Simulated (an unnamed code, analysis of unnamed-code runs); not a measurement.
# V_H (0) in a 72-atom cell of MgH2 (P4_2/mnm), part 2 of 2

How does the lattice of MgH2 (P4_2/mnm) respond to V_H at charge 0, and which states lie at the filling edge? The model is a cell of 72 host atoms with 1 H taken out.

unnamed code; plane-wave PAW DFT, LDA; relaxation and single points of a defect supercell.

So far: Set-up; Relaxation, LDA.

## 3. Single point on the relaxed structure

Level of this step: plane-wave PAW DFT, LDA; single point of a neutral defect supercell on the structure relaxed with LDA (unnamed code).

This run also reports how far each state near the gap is spread, and the spin density at the nuclei.

File q0_M1.point/input.yaml:

```yaml
crystal:
  checkpoint: "../q0_M1.relax_smeared.run"
  host: checkpoint
basis:
  ecutwfc: 420
  xc_grid: 2
hamiltonian:
  xc: lda
kpoints:
  mp_grid: { grid: [1, 1, 1] }
magnetization:
  spin_polarized: true
  initial_magnetization: 1
  spin_locking: { lock_magnetization: hard }
scf:
  occupations: { method: fermi_dirac, width: 0.01 }
  max_iter: 80
output:
  forces: true
  eigenvalues: true
  charged_corrections:
    epsilon: [4.16, 4.16, 4.21]
    static_epsilon: [11.89, 11.89, 8.5]
    defect_position: [0.402194, 0.597806, 0.5]
  eigenstates: { localisation: true }
  populations: true
  efg: {}
  band_densities: [{ bands: [v1, v1] }, { bands: [c1, c1] }]
  write_density: true
  write_potential: true
  volumetric_format: npy
checkpoint:
  write: "../q0_M1.point.run"
  compress: false
  write_wavefunctions: false
  write_every: 100000
```

Launch:

```bash
dft run input.yaml --threads 4 --pin off --max-ram 7536MiB --backend cpu --events-out ev --progress --plain --runs-dir out
```

Numbers of over 12 decimals in the logs are rounded to 6 here.

The program printed:

```text
[...]
crystal.checkpoint: the structure is that of <dir>, a `relax` run, at its step 5: its result, under lda at a charge of 0 e; 71 atoms read, 0 with a starting moment; no density is read with it (checkpoint.read); crystal.structure_sha256 for this input is
[...]
Crystal: 71 atoms, lattice volume = 699.899 Å³
Basis set: ecut = 420 eV, 13653 PW (Γ), exchange–correlation on 120×120×120 points (8 copies of the dense FFT grid, shifted against one another)
Bands: 215, of which v1, the nominal top of the filled ones, is band 144 counted from 1 (143 counted from 0)
Symmetry: 1 space group operations
[...]
k-points: 1
[...]
Starting moments: Σ|m| = 1 μB on 71 of 71 sites
[...]
SCF iter   1: F=—  HF=-46400.591132 eV  |F-HF|=—  |Δ(HF+E_count)|=         —  Δρ=4.04e-2 (↑4.04e-2 ↓4.04e-2)  dr2=4.00e1  dr2_m=4.91e-2  M=1.000 μB ∫|m|=1.020 μB  β_m=0.30  ethr=3.10e-3  ⟨swp⟩=6.0  Hψ=1684  notcnv=0  defer=24
[...]
SCF iter   8: F=-46384.751974 eV  HF=-46384.751974 eV  |F-HF|=5.56e-9  |Δ(HF+E_count)|=   7.15e-8  Δρ=6.75e-7 (↑6.75e-7 ↓6.64e-7)  dr2=8.88e-9  dr2_m=7.66e-12  M=1.000 μB ∫|m|=1.026 μB  ethr=3.48e-11  ⟨swp⟩=25.0  Hψ=3897  notcnv=0
SCF 1 converged in 8 iterations: F = -46384.751974 eV  dr2 = 8.88e-9
[...]
SCF converged after 8 iterations
Stability checked in part: among states of this total moment the steps that led to this state did not find it unstable. No probe was made; neither looks for a lower state of another moment (fixed_total_moment; see scf.lower_state_search)
Magnetization: 1.0000 μB (144.0000 up, 143.0000 down)
Absolute magnetization: 1.0266 μB (∫|ρ↑−ρ↓|, with the PAW one-centre terms)
[...]
Per-site moments (μB) at R_I (Å): [(0.000920022, 0.786250), (0.000498431, 0.785505), (0.00207217, 0.788438), [... 68 left out ...]
Free energy (F): -46384.751974 eV
[...]
Internal energy: -46384.751974 eV  (E = F + TS)
E sigma→0 (E₀):  -46384.751974 eV
Fermi energy:    4.812433 (↑ 5.436657, ↓ 3.436525) eV
[...]
--- Forces (eV/Å), atoms counted from 1 ---
  atom   1  Mg    -0.00039111     0.00019477    -0.00014377
  atom   2  Mg     0.00065038    -0.00074790    -0.00015607
  [... 12 atoms left out ...]
  atom  15  H     -0.00033586    -0.00002250    -0.00023790
  [... 9 atoms left out ...]
  atom  25  Mg     0.00042092    -0.00084226    -0.00005553
  [... 1 atom left out ...]
  atom  27  H     -0.00022838     0.00030825    -0.00030440
  [... 4 atoms left out ...]
  atom  32  H      0.00019127     0.00016404     0.00028661
  [... 1 atom left out ...]
  atom  34  H     -0.00043126     0.00004064     0.00026877
  [... 12 atoms left out ...]
  atom  47  H     -0.00071169     0.00054236    -0.00003058
  [... 13 atoms left out ...]
  atom  61  Mg    -0.00010212    -0.00011372    -0.00021535
  [... 2 atoms left out ...]
  atom  64  H     -0.00019869     0.00037375    -0.00035468
  [... 2 atoms left out ...]
  atom  67  Mg    -0.00062949     0.00046651     0.00023026
  [... 2 atoms left out ...]
  atom  70  H      0.00044344     0.00035814    -0.00015306
  [... 1 atom left out ...]
  max |Σ_I F_I| component: 8.82e-7 eV/Å
--- PAW observables at the nuclei: V_zz in 10²¹ V/m², potentials from the cell's mean, atoms counted from 1 ---
  [... 28 lines on atoms farther from the defect left out ...]
  atom  15  H  V_zz =    -0.550210   η = 0.6062   by run symmetry: allowed
            electrostatic potential = -38.519817 V   contact ρ = 2.839848 e/Å³   contact ρ_s (e/Å³): all electrons +0.023842, valence +0.023924
  [... 18 lines on atoms farther from the defect left out ...]
  atom  25  Mg V_zz =    -0.813110   η = 0.5223   by run symmetry: allowed
[...]
atom  27  H  V_zz =    -0.558599   η = 0.6184   by run symmetry: allowed
[...]
atom  32  H  V_zz =    -0.558593   η = 0.6186   by run symmetry: allowed
[...]
atom  34  H  V_zz =    -0.558751   η = 0.6184   by run symmetry: allowed
[...]
atom  47  H  V_zz =    -0.529443   η = 0.3938   by run symmetry: allowed
[...]
atom  61  Mg V_zz =    +0.880075   η = 0.1367   by run symmetry: allowed
[...]
atom  64  H  V_zz =    -0.550176   η = 0.6062   by run symmetry: allowed
[...]
atom  67  Mg V_zz =    +0.880442   η = 0.1364   by run symmetry: allowed
[...]
atom  70  H  V_zz =    -0.550168   η = 0.6067   by run symmetry: allowed
[...]
--- Band table (eV) ---
[...]
--- Löwdin populations: 71 sites ---
  site symbol       q [e]    m [muB]
     0     Mg      8.5733     0.0033
     1     Mg      8.5710     0.0001
  [... 12 atoms left out ...]
    14      H      1.6668     0.0130
  [... 9 atoms left out ...]
    24     Mg      8.7000     0.1446
  [... 1 atom left out ...]
    26      H      1.6669     0.0127
  [... 4 atoms left out ...]
    31      H      1.6670     0.0127
  [... 1 atom left out ...]
    33      H      1.6670     0.0127
  [... 12 atoms left out ...]
    46      H      1.6626     0.0417
  [... 13 atoms left out ...]
    60     Mg      8.7026     0.1339
  [... 2 atoms left out ...]
    63      H      1.6668     0.0130
  [... 2 atoms left out ...]
    66     Mg      8.7025     0.1338
  [... 2 atoms left out ...]
    69      H      1.6668     0.0130
  [... 1 atom left out ...]
  spilling = 0.008077 (of n_electrons = 287.000000)
--- Band densities, each state counted as filled ---
  window                                       electrons  max residual (eV)  cut levels
  bands: [v1, v1]                    1.000000 + 1.000000             3.3e-4           0
  bands: [c1, c1]                    1.000000 + 1.000000             1.2e-4           0
```

Wall time 8.4 s (4 threads of Intel Xeon Platinum 8488C (Sapphire Rapids), shared host); peak memory 1.2 GiB.

In the SCF lines HF is the Harris–Foulkes energy and dr2 the Hartree energy of the density residual, in eV; the loop may stop once dr2 is under the threshold and the program's other checks hold. Hψ counts applications of the Hamiltonian.

From eigenstates.tsv, first k-point; energies on the run's zero. The participation number counts the atoms that a state is spread over, of 71; bands count from 0.

```tsv
spin	band	energy (eV)	occupation	participation	largest share on	share
down	137	1.669	1.00	17.8	H4	0.08
down	138	1.671	1.00	18.0	H12	0.12
down	139	1.675	1.00	17.8	H10	0.14
down	140	1.675	1.00	19.6	H29	0.09
down	141	1.675	1.00	19.7	H62	0.11
down	142	1.677	1.00	17.7	H18	0.11
down	143	5.181	0.00	14.9	Mg25	0.14
down	144	6.461	0.00	58.9	H47	0.02
down	145	7.092	0.00	52.4	Mg7	0.04
down	146	7.101	0.00	38.3	Mg48	0.05
down	147	7.104	0.00	42.0	Mg1	0.05
up	138	1.651	1.00	17.5	H51	0.12
up	139	1.656	1.00	18.9	H29	0.11
up	140	1.659	1.00	17.2	H10	0.10
up	141	1.660	1.00	19.9	H65	0.12
up	142	1.666	1.00	17.7	H18	0.09
up	143	4.444	1.00	12.3	Mg25	0.16
up	144	6.429	0.00	59.1	H47	0.02
up	145	7.077	0.00	52.3	Mg7	0.03
up	146	7.090	0.00	38.7	Mg26	0.06
up	147	7.091	0.00	39.9	Mg55	0.06
up	148	7.093	0.00	44.9	Mg13	0.05
```

Under LDA at the zone centre alone, the highest filled state is spin up, spread over 12 of 71 atoms, and the lowest empty one, 0.74 eV above it, is spin down, spread over 15 of 71 atoms.

Valence electrons by atom (Löwdin), nearest atoms first, with the excess over far atoms of the same element, which can also hold differences between inequivalent host sites (the log counts sites from 0):

```tsv
atom	distance from the centre (Å)	electrons	excess
Mg25	1.90	8.700	0.126
Mg67	1.93	8.702	0.129
Mg61	1.94	8.703	0.129
H47	2.42	1.663	-0.009
H32	2.70	1.667	-0.004
H70	2.70	1.667	-0.005
H34	2.70	1.667	-0.004
H27	2.70	1.667	-0.004
```

The atoms' spheres hold 0.21 of the 1 μB, none over 0.03 μB.

Isotropic hyperfine couplings from the contact spin densities (Fermi contact term with core polarisation, no dipolar part), the largest:

```tsv
atom	isotope	distance from the centre (Å)	contact spin density (e/Å³)	A (MHz)
H47	1H	2.42	0.0577	38.2
Mg61	25Mg	1.94	0.833	-33.8
Mg67	25Mg	1.93	0.832	-33.8
Mg25	25Mg	1.90	0.756	-30.7
H27	1H	2.70	0.0244	16.2
H34	1H	2.70	0.0244	16.2
H28	1H	2.71	0.0244	16.2
H32	1H	2.70	0.0244	16.2
H9	1H	2.71	0.0239	15.8
H70	1H	2.70	0.0238	15.8
```

Spin density in the ab plane at fractional z = 0.500, through the centre, with atoms of Mg and H within 0.45 Å of it.

Ten even steps from '_' (-0.001 e/Å³) to '@' (0.081 e/Å³), each cell a mean:
```
__________________________________________________
__________________________________________________
__________________________________________________
__________________________________________________
____________________..____________________________
____________..__..::::....________________________
________________--++==--::..______________________
____________..--**##**++--::..____________________
__________..::++##@@@@##++--..____________________
__________..::++##@@@@@@**==..______________....__
__________..::--++##@@%%**==..____________________
____________..::==++****++::______________________
______________..::--==--::..______________________
________________........______::..________________
____________________________..==::..______________
____________________________..::::..______________
______________________________....________________
__________________________________________________
__________________________________________________
__________________________________________________
__________________________________________________
____________________..______________________..____
__________________________________________________
__________________________________________________
```
Columns run along a (8.9 Å), rows up along b (8.9 Å). Atoms in or near the plane, at fractional coordinates: Mg at (0.25, 0.25), H at (0.40, 0.10), H at (0.09, 0.40), Mg at (0.25, 0.75), H at (0.10, 0.90), Mg at (0.75, 0.25), H at (0.90, 0.10), H at (0.60, 0.40), Mg at (0.75, 0.75), H at (0.90, 0.60), H at (0.60, 0.90).

Valence density in the ab plane at fractional z = 0.500, through the centre, with atoms of Mg and H within 0.45 Å of it. It is the smooth field of the valence electrons, not physical close to the nuclei.

Ten steps, logarithmic in the rise over the least value, from '_' (0 e/Å³) to '@' (23 e/Å³), each cell a mean:
```
........__________________....::..________________
..::----..________________..----::..______________
..::----..________________..----::..______________
__..::::........__________....::........__________
______....++##++..______________..--**##--________
________::%%@@%%--______________..**@@@@++..______
________..##@@##::________________++%%%%==..______
__________::==::__________________..----........__
________________________________________..::--::..
________________________________________..::----..
__________________________________________..::::..
____________________________________________......
....::..__________________..::::..________________
..::--::..________________..----::________________
..::----..________________..----::..______________
__..::::......____________....::........__________
______....++##++..______________..--****--________
________::%%@@%%--______________..**@@@@++..______
________..##%%##::________________++%%%%==..______
__________::==::........__________..====........__
________________..::--::..______________..::--::..
________________..--==::..______________..::----..
________________..::::::..________________..::::..
__________________......____________________......
```
Columns run along a (8.9 Å), rows up along b (8.9 Å). Atoms in or near the plane, at fractional coordinates: Mg at (0.25, 0.25), H at (0.40, 0.10), H at (0.09, 0.40), Mg at (0.25, 0.75), H at (0.10, 0.90), Mg at (0.75, 0.25), H at (0.90, 0.10), H at (0.60, 0.40), Mg at (0.75, 0.75), H at (0.90, 0.60), H at (0.60, 0.90).

Electrostatic potential energy in the ab plane at fractional z = 0.500, through the centre, with atoms of Mg and H within 0.45 Å of it. With pseudopotentials it is smooth inside the atoms' cores, unlike the true potential.

Values in eV, 13 rows by 16 columns, each cell a mean:
```
  4  -7   1   7   7   7   6   5   4  -8   1   7   7   7   6   5
  5 -16  -5   1   0   4   6   7   5 -15  -4   1   0   4   6   7
  8   5  -2 -29 -39  -9   4   7   8   5  -2 -32 -38  -9   4   7
  8   6  -3 -38 -46 -13   4   7   7   6  -3 -38 -45 -12   4   7
  7   6   4  -2  -5   2   6   7   7   6   4  -2  -4   0 -10   3
  5   6   7   6   6   7   7   5   5   6   7   6   6   4 -16   0
  4   4   6   8   8   7   6   5   4   4   6   8   8   7   6   4
  4 -24  -4   5   5   6   6   6   3 -24  -5   5   5   6   6   6
  7   0   0 -11 -15  -1   5   7   7   1   0 -10 -14  -1   5   7
  8   5  -5 -44 -51 -15   4   7   8   6  -4 -44 -51 -16   4   7
  7   6   0 -18 -24  -4   3   7   7   6   0 -19 -25  -5   3   7
  6   6   6   4   4   2 -27  -2   6   6   6   4   4   1 -26  -2
  4   6   7   7   7   7   1   3   4   6   7   7   7   7   1   3
```
Columns run along a (8.9 Å; values clipped at the 3rd and 97th percentile), rows up along b (8.9 Å). Atoms in or near the plane, at fractional coordinates: Mg at (0.25, 0.25), H at (0.40, 0.10), H at (0.09, 0.40), Mg at (0.25, 0.75), H at (0.10, 0.90), Mg at (0.75, 0.25), H at (0.90, 0.10), H at (0.60, 0.40), Mg at (0.75, 0.75), H at (0.90, 0.60), H at (0.60, 0.90).

From the caveats of place-levels on the LDA run of this state at the zone centre alone, each cut to its opening words:

- charge 0 (1 μB): its only k-point is the zone centre, where a defect's energies can be off by tenths of an eV or more

## 4. Summary of results

```
charge                                                                 : 0
total moment                                                           : 1.00 μB, locked in the input
energy gained in the first finished relaxation of this state as set up : 0.38 eV, from the randomly displaced start
largest displacement from the ideal sites                              : 0.02 Å
atoms nearest to the centre                                            : Mg 1.90, Mg 1.93, Mg 1.94, H 2.42, H 2.70, H 2.70, H 2.70, H 2.70, H 2.70, H 2.71, H 2.71, H 2.71 Å
highest filled state at the first k-point                              : spin up, spread over 12 of 71 atoms
lowest empty state at the first k-point                                : 0.74 eV above it, spin down, spread over 15 of 71 atoms
largest contact hyperfine coupling                                     : 38 MHz (1H, H47)
```

**Reading.** At charge 0 the cell relaxes by 0.38 eV from its start (a figure that depends in part on that start) in its first finished relaxation; after the last one (LDA) atoms stand up to 0.02 Å from the ideal sites; at the first k-point the highest filled state is spread over 12 of 71 atoms and the lowest empty one lies 0.74 eV above it. place-levels (LDA) holds charge 0 at 1 μB, and puts (+1/0) at 2.53 eV above the valence top, with a gap of 3.39 eV. The energy fell by 0.385 eV from the randomly displaced start; against the sites as typed, H12 ends farthest off, by 0.02 Å, once the mean shift is taken out. Keep in mind: sampling at the zone centre alone can move energies of charged and open-shell states by tenths of an eV or more in cells of this size; the images are only 8.9 Å apart; LDA makes the gap too small and tends to spread out bound carriers.

[Logs are printed without paths, hosts, clocks, repeated set-up lines and the standing remarks that a program may print on its own settings, such as how far it seeks lower states.]

[Hosts, paths, dates, database ids (printed as entryN), source tags and the programs' standing remarks are cut or masked in the printed files.]

[A defect's name tells the site on which it was built; relaxed atoms can leave that site.]

[For some hosts the program warned that the k-mesh of the response run may be too coarse for force constants and the static dielectric constant; such warnings are not shown here.]
